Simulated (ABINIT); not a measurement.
An input for ABINIT 10.8.3 (LiTaO3 (R3c)):

```
acell 3*1.0 Angstrom
rprim 
  2.576999999999 1.487831643701 4.594333333300
  -2.576999999999 1.487831643701 4.594333333300
  0.000000000000 -2.975663287402 4.594333333300
ntypat 3
znucl 3 73 8
natom 10
typat 1 1 2 2 3 3 3 3 3 3
xred 
  0.280800000000 0.280800000000 0.280800000000
  0.780800000000 0.780800000000 0.780800000000
  0.000900000000 0.000900000000 0.000900000000
  0.500900000000 0.500900000000 0.500900000000
  0.119270000000 0.363700000000 0.726430000000
  0.726430000000 0.119270000000 0.363700000000
  0.363700000000 0.726430000000 0.119270000000
  0.226430000000 0.863700000000 0.619270000000
  0.863700000000 0.619270000000 0.226430000000
  0.619270000000 0.226430000000 0.863700000000
pp_dirpath "pseudos"
pseudos "Li.upf, Ta.upf, O.upf"
ecut 36
nspinor 2
ngkpt 4 4 4
nshiftk 1
shiftk 0 0 0
kptopt 1
chksymbreak 0
nband 86
occopt 1
tolvrs 1e-10
nstep 60
prtwf 0
optforces 0
optstress 0
indata_prefix "in"
outdata_prefix "out"
tmpdata_prefix "tmp"
```

```sh
OMP_NUM_THREADS=1 mpirun -n 8 abinit run.abi > log
```

Q: Estimate wall time and host memory on 8 MPI ranks of AMD EPYC 7R43, shared host.

It took 5.4 min; on shared hardware allow 2.7 min to 11 min. Peak host memory was 1.4 GiB.

[Paths, hosts, dates, memory and timing lines, banners, echoed tables and standing remarks are left out of the program output.]

[Logs are printed without paths, hosts, clocks, repeated set-up lines and the standing remarks that a program may print on its own settings, such as how far it seeks lower states.]

[Runs of the session that timed out or met a known fault of the program may be left out.]

[Hosts, paths, dates, database ids (printed as entryN), source tags and the programs' standing remarks are cut or masked in the printed files.]

[G0W0 gaps are taken among the corrected bands and points alone; a level outside them can change the order at an edge.]

[Where the unnamed code stands beside ABINIT at settings called matched, ABINIT's density can come from a denser mesh and the files from another edition; pairs whose starting gaps differed by over 0.03 eV were left out, so agreement reads better than it is.]
